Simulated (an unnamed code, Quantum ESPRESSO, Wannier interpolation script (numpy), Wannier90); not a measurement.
# CaCd: intrinsic spin Hall effect, part 3 of 3

Aim: the intrinsic spin Hall conductivity of CaCd and its change with filling.

Quantum ESPRESSO and Wannier90; PBE, plane waves, spinors with spin–orbit coupling; Wannier interpolation.

So far. Step 8 (Interpolation on dense meshes): The model follows the run's bands within 1.5 eV of the Fermi energy to 29 meV r.m.s. and 85 meV at worst, inside the 50 and 400 meV that were set as limits. Step 8 (Interpolation on dense meshes): On the meshes from coarse to fine the spin Hall component z:xy at 100 K reads 104, 116 and 108 (hbar/e) S/cm. The last step changes it by about 7 %.

## Step 9: Spin Hall conductivity by postw90

Level of this step: PBE plane-wave DFT on spinors with spin-orbit coupling, PseudoDojo norm-conserving fully relativistic potentials; Wannier interpolation, rigid bands, intrinsic parts (Wannier90).

postw90 gives one component by its own formula, as a check of size and sign.

File w.win:

```
(the same file with)
berry = true
berry_task = shc
shc_method = qiao
berry_kmesh = 20 20 20
shc_alpha = 1
shc_beta = 2
shc_gamma = 3
kubo_adpt_smr = false
kubo_smr_fixed_en_width = 0.02
fermi_energy_min = 8.5813
fermi_energy_max = 10.5813
fermi_energy_step = 0.1
```

Command:

```
$ OMP_NUM_THREADS=1 mpirun -n 4 postw90.x w > shc.out
```

Output:

```text
[excerpt: banners, tables of k-points and intermediate centres left out]
                                    SYSTEM
                                    ------
                              Lattice Vectors (Ang)
                    a_1     3.809260   0.000000   0.000000
                    a_2     0.000000   3.809260   0.000000
                    a_3     0.000000   0.000000   3.809260
                   Unit Cell Volume:      55.27414  (Ang^3)
                        Reciprocal-Space Vectors (Ang^-1)
                    b_1     1.649450   0.000000   0.000000
                    b_2     0.000000   1.649450   0.000000
                    b_3     0.000000   0.000000   1.649450
 *----------------------------------------------------------------------------*
 |   Site       Fractional Coordinate          Cartesian Coordinate (Ang)     |
 +----------------------------------------------------------------------------+
 | ca   1   0.00000   0.00000   0.00000   |    0.00000   0.00000   0.00000    |
 | cd   1   0.50000   0.50000   0.50000   |    1.90463   1.90463   1.90463    |
 *----------------------------------------------------------------------------*
 *-------------------------------- POSTW90 -----------------------------------*
 |  Number of Wannier Functions               :                36             |
 |  Number of electrons per state             :                 1             |
 |  Scissor shift applied to conduction bands :             0.000             |
 |  Number of valence bands                   :       not defined             |
 |  Fermi energy     :      21 steps from    8.581 to   10.581 eV             |
 |  Output verbosity (1=low, 5=high)          :                 1             |
 |  Timing Level (1=low, 5=high)              :                 1             |
[... cut ...]
 +----------------------------------------------------------------------------+
 | Completeness relation is fully satisfied [Eq. (B1), PRB 56, 12847 (1997)]  |
 +----------------------------------------------------------------------------+
 |                  b_k Vectors (Ang^-1) and Weights (Ang^2)                  |
 |                  ----------------------------------------                  |
 |            No.         b_k(x)      b_k(y)      b_k(z)        w_b           |
 |            ---        --------------------------------     --------        |
 +----------------------------------------------------------------------------+
 |                           b_k Directions (Ang^-1)                          |
 |                           -----------------------                          |
 |            No.           x           y           z                         |
 |            ---        --------------------------------                     |
 +----------------------------------------------------------------------------+
 Reading restart information from file w.chk :
 written on   at 00:56:13 ... done
 Reading overlaps from w.mmn in get_AA_R
 Reading spin matrices from w.spn in get_SS_R : Created
 Reading spin matrices from w.spn in get_SHC_R : Created
 Reading overlaps from w.mmn in get_SHC_R
 Properties calculated in module  b e r r y
   * Spin Hall Conductivity
     Qiao's SHC (Phys.Rev.B 98.214402)
     Fermi energy scan
 Calculation started
   k-points       wall      diff
 Interpolation grid: 20 20 20
 Using fixed smearing
       fixed smearing width    0.020 eV
 Output data files related to Spin Hall conductivity:
   * w-shc-fermiscan.dat
 All done: postw90 exiting
```

T = 0 K, mesh [20, 20, 20]. Spin Hall conductivity, z:xy against shift of the Fermi energy, zero at the Fermi energy typed for the model:

```
shift of the Fermi energy (eV)  spin Hall conductivity, z:xy ((hbar/e) S/cm)
                        -1.000                                          21.8
                        -0.900                                          21.6
                        -0.800                                          37.9
                        -0.700                                          28.1
                        -0.600                                          26.8
                        -0.500                                          -102
                        -0.400                                          -261
                        -0.300                                            70
                        -0.200                                          41.7
                        -0.100                                           271
                         0.000                                           107
                         0.100                                           226
                         0.200                                           179
                         0.300                                         -21.4
                         0.400                                           492
                         0.500                                           300
                         0.600                                          -110
                         0.700                                          -4.5
                         0.800                                           622
                         0.900                                         -89.5
                         1.000                                         -15.4
```

The scan is centred on the Fermi energy typed for the model. At zero temperature and on this coarse mesh it is a rough check: at zero shift it gives 107, and the dense sum at 100 K gave 108 for this component, at a Fermi energy moved by -25 meV.

## Step 10: Size in conductance quanta

The volume an atom is 27.64 Å³, and its cube root, d = 3.02 Å, serves as a length scale. One conductance quantum over that length gives (e²/h)/d = 3.874×10⁻⁵ S / 3.02×10⁻⁸ cm = 1283 S/cm. The computed 108 (ħ/e) × S/cm is 0.08 of that. For a sample with a resistivity of 50 μΩ cm (σ = 2×10⁴ S/cm, a value assumed for the example) the spin Hall angle, θ = (2e/ħ) σ_s/σ, would be 2 × 108/20000 = 1.1 %; authors who leave out the factor 2 quote half of that.

## Step 11: Outcome

```json
{
 "spin Hall conductivity z:xy (spin:current,field) at 100 K": "108 (hbar/e) S/cm",
 "Wannier functions": "36, miss along the path 29 meV r.m.s. near the Fermi energy"
}
```

The spin Hall conductivity z:xy is 108 (hbar/e) S/cm. Within ±1.0 eV this spin Hall component is largest in size, about -202, with the Fermi energy shifted by -0.40 eV, and it changes sign in that range; away from zero shift the mesh wasn't checked. Only the intrinsic part is computed; wherever there are carriers, scattering adds side-jump and skew parts of either sign. The cell comes from a database of computed structures and need not be a phase that has been made.

[Logs and program files are shortened in this print: banners, set-up blocks, solver, clock and traceback lines can be left out without a mark of their own.]

[Logs are printed without paths, hosts, clocks, repeated set-up lines and the standing remarks that a program may print on its own settings, such as how far it seeks lower states.]

[Hosts, paths, dates, database ids (printed as entryN), source tags and the programs' standing remarks are cut or masked in the printed files.]

[Where a cell is said to come from a database of computed structures, the database is the Materials Project.]

[Lattice constants of own cells that a recipe calls measured were typed without a cited source.]

[This study's Quantum ESPRESSO runs used version 7.5.]
